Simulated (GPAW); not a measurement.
# ZnO (zincite): optical spectrum from first principles

Aim: the dielectric function of ZnO (zincite), and the optical constants that follow from it.

Program: GPAW 26.7.0. Level of theory: DFT, LDA, plane-wave PAW (GPAW data sets), scalar-relativistic, RPA, optical limit. Results are calculated unless marked as measured.

## 1. The structure

The structure is hexagonal, space group P6_3mc (No. 186). The conventional cell has a = 3.249 Å, b = 3.249 Å, c = 5.206 Å, α = 90.00°, β = 90.00°, γ = 120.00°. Zn has 4 O at 1.97 to 1.98 Å nearest. Nearest to O lie 4 Zn at 1.97 to 1.98 Å. Farther neighbours and most contacts between anions are not listed.

Structure file:

```cif
data_structure
_symmetry_space_group_name_H-M 'P 1'
_symmetry_Int_Tables_number 1
_cell_length_a 3.2493
_cell_length_b 3.2493
_cell_length_c 5.2057
_cell_angle_alpha 90.000
_cell_angle_beta 90.000
_cell_angle_gamma 120.000
_cell_volume 47.60
loop_
_atom_site_label
_atom_site_type_symbol
_atom_site_fract_x
_atom_site_fract_y
_atom_site_fract_z
_atom_site_occupancy
Zn1 Zn 0.66667 0.33333 0.00000 1
Zn2 Zn 0.33333 0.66667 0.50000 1
O3 O 0.33333 0.66667 0.87901 1
O4 O 0.66667 0.33333 0.37901 1
```

## 2. Bands for the response

The response needs many more empty bands than the density does.

This step: DFT, LDA, plane-wave PAW (GPAW data sets), scalar-relativistic, bands at fixed density (GPAW 26.7.0).

Input file nscf.py:

```python
from ase.dft.bandgap import bandgap
from gpaw import GPAW, FermiDirac

calc = GPAW('gs.gpw').fixed_density(kpts={'size': (12, 12, 6), 'gamma': True}, nbands=60, convergence={'bands': 54},
                                    occupations=FermiDirac(0.001), txt='nscf.txt')
print('gap (eV)', bandgap(calc, output=None)[0])
print('direct gap (eV)', bandgap(calc, direct=True, output=None)[0])
print('top band over the Fermi level (eV)', min(calc.get_eigenvalues(kpt=k)[53] for k in range(len(calc.get_ibz_k_points()))) - calc.get_fermi_level())
calc.write('full.gpw', mode='all')
```

Run with:

```
OMP_NUM_THREADS=1 python nscf.py
```

Numbers of over 12 decimals in the logs are rounded to 6 here.

Output:

```text
Diagonalizing LCAO Hamiltonian
Converting LCAO to pw mode
convergence criteria:
- Maximum integral of absolute [eigenst]ate change: 4e-08 eV^2 / valence electron
maximum number of iterations: 150

SCF iterations
|iter     |      energy | eigst |  dens |
|iter:   1||             | +3.76 |       |
|iter:   2||             | +2.54 |       |
|iter:   3||             | +1.65 |       |
|iter:   4||             | +0.61 |       |
|iter:   5||             | -0.26 |       |
|iter:   6||             | -1.15 |       |
|iter:   7||             | -2.01 |       |
|iter:   8||             | -2.86 |       |
|iter:   9||             | -3.68 |       |
|iter:  10||             | -4.48 |       |
|iter:  11||             | -5.24 |       |
|iter:  12||             | -6.00 |       |
|iter:  13||             | -6.70 |       |
|iter:  14||             | -7.25 |       |
|iter:  15||             | -7.63c|       |
SCF steps: 15
  __  _  _
 | _ |_)|_||  |
 |__||  | ||/\| - 26.7.0

Versions:
  Python: 3.12.14
  ASE:    3.29.0
  Numpy:  2.5.5
  Scipy:  1.18.1
  Libxc:  7.0.0

Input parameters:
  mode=PW(ecut=500.0),
  convergence={'bands': 54},
  gpts=array([18, 18, 27]),
  kpts=MonkhorstPack(size=(12, 12, 6), gamma=True),
  maxiter=150,
  nbands=60,
  occupations=Occupations(name='fermi-dirac', width=0.001, fixmagmom=False),
  parallel={},
  xc=XC(name='LDA')

--- standard output ---
gap (eV) 0.704953
direct gap (eV) 0.704953
top band over the Fermi level (eV) 41.217358
```

The job ended after 3.4 min (1 thread of Arm Neoverse V1, shared host; peak memory 0.29 GiB).

Read-outs, printed or worked out from the files:

* gap on the k-mesh: 0.7050 eV
* direct gap on the mesh: 0.7050 eV

## 3. Dielectric function, RPA

Local fields let the induced charge screen the field inside the cell, which as a rule lowers ε, most along directions where the density is uneven.

This step: DFT, LDA, plane-wave PAW (GPAW data sets), scalar-relativistic, RPA, optical limit (GPAW 26.7.0).

Input file df.py:

```python
from gpaw.response.df import DielectricFunction

df = DielectricFunction('full.gpw', frequencies={'type': 'nonlinear', 'domega0': 0.03, 'omega2': 8},
                        ecut=50,
                        eta=0.15,
                        nbands=54,
                        txt='df.txt')
for direction in ['x', 'z']:
    df.get_dielectric_function(xc='RPA', direction=direction, filename=f'df_{direction}.csv')
```

Run with:

```
OMP_NUM_THREADS=1 python df.py
```

Output:

```text
Using integrator: PointIntegrator
NonLinearFrequencyDescriptor(from 0.000 to 65.973 eV, 499 points)
Nonperiodic BCs:  [False False False]
Using integrator: PointIntegrator
NonLinearFrequencyDescriptor(from 0.000 to 65.973 eV, 499 points)
Nonperiodic BCs:  [False False False]

Calculating chi0 body with:
    Ground state adapter containing:
    Number of spins: 1
    Number of kpoints: 864
    Number of irreducible kpoints: 100
    Number of completely occupied states: 18
    Number of partially occupied states: 18

    Linear response parametrization:
    q_c: [0.0, 0.0, 0.0]
    Number of frequency points: 499
    Planewave cutoff: 50.0
    Number of bands: 54
    Number of planewaves: 37
    Broadening (eta): 0.15

Integrating chi0 body.

Symmetries of q_c:
    Direct symmetries (Uq -> q): 6
    Indirect symmetries (TUq -> q): 6
In total 12 allowed symmetries.

100 groups of equivalent kpoints. 88.425926% reduction.

Integral kind: spectral function

Calculating chi0 optical extensions with:
    Ground state adapter containing:
    Number of spins: 1
    Number of kpoints: 864
    Number of irreducible kpoints: 100
    Number of completely occupied states: 18
    Number of partially occupied states: 18

    Linear response parametrization:
    Number of frequency points: 499
    Planewave cutoff: 50.0
    Number of bands: 54
    Number of planewaves: 37
    Broadening (eta): 0.15
Integrating chi0 head and wings.

Symmetries of q_c:
    Direct symmetries (Uq -> q): 6
    Indirect symmetries (TUq -> q): 6
In total 12 allowed symmetries.

100 groups of equivalent kpoints. 88.425926% reduction.

Integral kind: spectral function wings
```

The job ended after 30 s (1 thread; peak memory 0.26 GiB).

Read-outs, printed or worked out from the files:

| Property | Result |
| --- | --- |
| electronic dielectric constant ε∞, mean over x, y and z (by symmetry where fewer were run) | 5.876 |

The Im ε has structure finer than the step of the table below, so its rows give means over 0.5 eV, whole bins alone (the curve runs from 0 to 14.0 eV). Peaks (eV: height): E ∥ x 0.72: 2.30, 1.38: 2.36, 1.84: 2.46, 3.51: 2.13, 4.61: 2.03, 6.87: 3.00, 10.45: 4.03; E ∥ z 1.42: 2.95, 4.56: 2.51, 6.02: 2.99, 6.87: 4.03, 8.15: 2.64, 10.66: 3.54, 11.87: 4.18.

Sum at mesh points, not converged in k; values under the direct gap are tails of Lorentzian lines. Table of Im ε by photon energy; means over each step:

```csv
photon energy (eV),E ∥ x,E ∥ z
0.5,1.08,0.733
1.0,1.20,1.35
1.5,1.86,2.03
2.0,1.83,1.79
2.5,1.75,2.04
3.0,1.53,1.51
3.5,1.81,2.06
4.0,1.42,1.36
4.5,1.85,2.14
5.0,1.68,1.73
5.5,2.02,1.86
6.0,2.54,2.69
6.5,2.62,2.61
7.0,2.70,3.40
7.5,2.26,2.21
8.0,2.06,2.37
8.5,2.10,2.39
9.0,2.31,2.47
9.5,3.03,2.29
10.0,3.79,2.22
10.5,3.93,3.19
11.0,3.41,2.98
11.5,3.15,3.23
12.0,3.20,4.00
12.5,3.16,3.85
13.0,2.92,3.56
13.5,3.02,3.56
```

The reflectivity at normal incidence has structure finer than the step of the table below, so its rows give means over 0.25 eV, whole bins alone (the curve runs from 0 to 14.0 eV). Peaks (eV: height): E ∥ x 0.619: 19.8, 1.280: 18.2, 1.768: 16.7, 2.432: 14.7, 6.875: 15.8, 10.591: 21.3, 11.866: 20.4; E ∥ z 0.683: 19.7, 1.348: 19.6, 2.470: 16.0, 3.468: 15.3, 5.969: 16.5, 6.875: 20.1, 10.663: 18.3.

Sum at mesh points, not converged in k. The reflectivity at normal incidence by photon energy; means over each step:

```csv
photon energy (eV),E ∥ x (%),E ∥ z (%)
0.25,17.8,17.5
0.50,19.1,18.6
0.75,16.9,18.5
1.00,15.1,15.7
1.25,17.7,18.6
1.50,15.1,15.6
1.75,16.1,14.7
2.00,13.2,15.1
2.25,13.2,14.6
2.50,14.2,15.2
2.75,13.1,12.7
3.00,11.6,11.8
3.25,12.8,14.0
3.50,13.6,14.4
3.75,11.3,11.7
4.00,11.6,10.7
4.25,12.9,13.6
4.50,13.4,14.9
4.75,12.5,11.6
5.00,12.0,12.7
5.25,13.2,12.3
5.50,13.7,13.6
5.75,15.0,15.8
6.00,14.9,15.9
6.25,14.5,13.2
6.50,14.7,15.5
6.75,14.9,18.2
7.00,14.7,18.8
7.25,12.3,13.1
7.50,12.7,11.8
7.75,11.0,11.0
8.00,11.6,13.2
8.25,11.4,13.3
8.50,12.1,12.6
8.75,12.2,12.7
9.00,13.3,13.1
9.25,14.8,12.9
9.50,16.3,12.1
9.75,17.8,11.1
10.00,19.5,12.0
10.25,20.0,14.2
10.50,21.0,17.0
10.75,20.9,17.5
11.00,19.9,15.4
11.25,18.4,15.4
11.50,17.5,16.2
11.75,19.7,20.0
12.00,20.1,21.8
12.25,18.8,21.9
12.50,20.5,22.4
12.75,21.1,24.5
13.00,20.9,24.0
13.25,20.2,24.3
13.50,22.4,26.9
13.75,24.6,29.6
```

The Im ε, E ∥ x has structure finer than the step of the table below, so its rows give means over 0.25 eV, whole bins alone (the curve runs from 0 to 14.0 eV). Peaks (eV: height): without local fields 0.716: 2.28, 1.382: 2.32, 1.840: 2.40, 2.508: 1.92, 3.510: 2.07, 6.875: 3.15, 10.448: 4.65; with local fields 0.716: 2.30, 1.382: 2.36, 1.840: 2.46, 3.510: 2.13, 4.607: 2.03, 6.875: 3.00, 10.448: 4.03.

Sum at mesh points, not converged in k; values under the direct gap are tails of Lorentzian lines. Im ε, E ∥ x against photon energy; means over each step:

```csv
photon energy (eV),without local fields,with local fields
0.25,0.214,0.216
0.50,0.924,0.933
0.75,1.89,1.91
1.00,0.925,0.937
1.25,1.66,1.68
1.50,1.80,1.84
1.75,1.95,2.00
2.00,1.79,1.83
2.25,1.36,1.40
2.50,1.82,1.87
2.75,1.77,1.82
3.00,1.44,1.48
3.25,1.40,1.43
3.50,1.94,2.00
3.75,1.54,1.58
4.00,1.31,1.34
4.25,1.57,1.60
4.50,1.85,1.89
4.75,1.86,1.89
5.00,1.56,1.57
5.25,1.82,1.84
5.50,1.94,1.94
5.75,2.39,2.38
6.00,2.60,2.57
6.25,2.60,2.55
6.50,2.73,2.66
6.75,2.84,2.73
7.00,2.96,2.80
7.25,2.45,2.30
7.50,2.55,2.38
7.75,2.20,2.02
8.00,2.36,2.12
8.25,2.29,2.03
8.50,2.43,2.13
8.75,2.49,2.13
9.00,2.71,2.29
9.25,3.12,2.63
9.50,3.60,3.04
9.75,4.07,3.43
10.00,4.52,3.85
10.25,4.55,3.91
10.50,4.59,3.99
10.75,4.28,3.73
11.00,3.90,3.40
11.25,3.59,3.12
11.50,3.57,3.08
11.75,3.90,3.38
12.00,3.71,3.20
12.25,3.58,3.02
12.50,3.83,3.22
12.75,3.58,3.08
13.00,3.31,2.91
13.25,3.29,2.87
13.50,3.44,3.07
13.75,3.17,2.98
```

The loss function −Im 1/ε at q → 0 has structure finer than the step of the table below, so its rows give means over 0.25 eV, whole bins alone (the curve runs from 0 to 14.0 eV). Peaks (eV: height): E ∥ x 0.780: 0.0747, 1.912: 0.113, 3.594: 0.127, 7.612: 0.218, 13.084: 0.348; E ∥ z 3.594: 0.139, 4.700: 0.155, 6.125: 0.166, 7.153: 0.267, 9.549: 0.235, 10.881: 0.239, 13.254: 0.289.

Sum at mesh points, not converged in k; values under the direct gap are tails of Lorentzian lines. Table of loss function −Im 1/ε at q → 0 by energy loss; means over each step:

```csv
energy loss (eV),E ∥ x,E ∥ z
0.25,0.00586,0.00431
0.50,0.0219,0.0141
0.75,0.0633,0.0493
1.00,0.0367,0.0409
1.25,0.0500,0.0456
1.50,0.0772,0.0948
1.75,0.0753,0.0624
2.00,0.101,0.0780
2.25,0.0722,0.0814
2.50,0.0910,0.103
2.75,0.103,0.113
3.00,0.0985,0.0865
3.25,0.0780,0.0814
3.50,0.110,0.117
3.75,0.113,0.128
4.00,0.0862,0.0949
4.25,0.0899,0.0728
4.50,0.103,0.116
4.75,0.121,0.135
5.00,0.101,0.102
5.25,0.102,0.114
5.50,0.103,0.0890
5.75,0.115,0.108
6.00,0.136,0.143
6.25,0.144,0.145
6.50,0.155,0.125
6.75,0.159,0.137
7.00,0.198,0.210
7.25,0.199,0.249
7.50,0.202,0.228
7.75,0.193,0.193
8.00,0.183,0.179
8.25,0.174,0.209
8.50,0.167,0.208
8.75,0.160,0.206
9.00,0.148,0.210
9.25,0.146,0.224
9.50,0.153,0.231
9.75,0.158,0.215
10.00,0.174,0.179
10.25,0.192,0.167
10.50,0.210,0.178
10.75,0.239,0.220
11.00,0.267,0.237
11.25,0.284,0.221
11.50,0.275,0.206
11.75,0.266,0.190
12.00,0.295,0.220
12.25,0.306,0.242
12.50,0.295,0.242
12.75,0.318,0.260
13.00,0.338,0.279
13.25,0.340,0.285
13.50,0.322,0.275
13.75,0.336,0.284
```

Optical constants at common wavelengths, from n + ik = √ε:

```csv
wavelength (nm),n x,k x,R (%) x,1/α x,n z,k z,R (%) z,1/α z
800,2.13,0.364,14.2,175 nm,2.03,0.455,13.5,140 nm
450,2.01,0.457,13.2,78 nm,1.97,0.471,12.9,76 nm
405,1.93,0.338,11.3,95 nm,2.01,0.308,12.1,105 nm
365,2.09,0.439,14.1,66 nm,2.11,0.482,14.8,60 nm
308,1.98,0.335,11.9,73 nm,1.88,0.303,10.4,81 nm
248,1.94,0.386,11.7,51 nm,2.00,0.427,12.9,46 nm
193,1.94,0.682,14.8,23 nm,2.04,0.588,14.9,26 nm
```

Below the direct gap, k and the depth come from the tails of the Lorentzian lines, not from transitions.

Rows near the edge hang on the gap, which this functional as a rule makes too small, and phonon-assisted absorption is left out.

## 4. Outcome

```json
{
 "electronic dielectric constant ε∞, mean over x, y and z (by symmetry where fewer were run) (RPA)": "5.88"
}
```

At this level (LDA, RPA) ZnO has a mean ε∞ = 5.88 and n = 2.19 at 1550 nm (E ∥ x). On the mesh the gap is 0.70 eV and the least direct gap 0.70 eV. Local fields change the static value along x from 6.02 to 5.90 (-2 %). The static values by axis are 5.90 (x), 5.84 (z). Excitons and phonon-assisted transitions are missing; LDA gaps are as a rule too small, which pulls the onset down and ε∞ up. In this version of GPAW the matrix elements of the optical limit are incomplete, which can lower ε − 1 by up to a tenth where first-row anions or d states rule, and shift it by more in d metals. The sum runs over mesh points 0.20 Å⁻¹ apart with no interpolation, so peaks are partly noise of the mesh; over so small a direct gap single mesh points weigh heavily, so ε∞, n and their changes from run to run can be far off.

[Machine, clock and banner lines and Python warnings are left out of the logs.]

[Logs are printed without paths, hosts, clocks, repeated set-up lines and the standing remarks that a program may print on its own settings, such as how far it seeks lower states.]

[Hosts, paths, dates, database ids (printed as entryN), source tags and the programs' standing remarks are cut or masked in the printed files.]
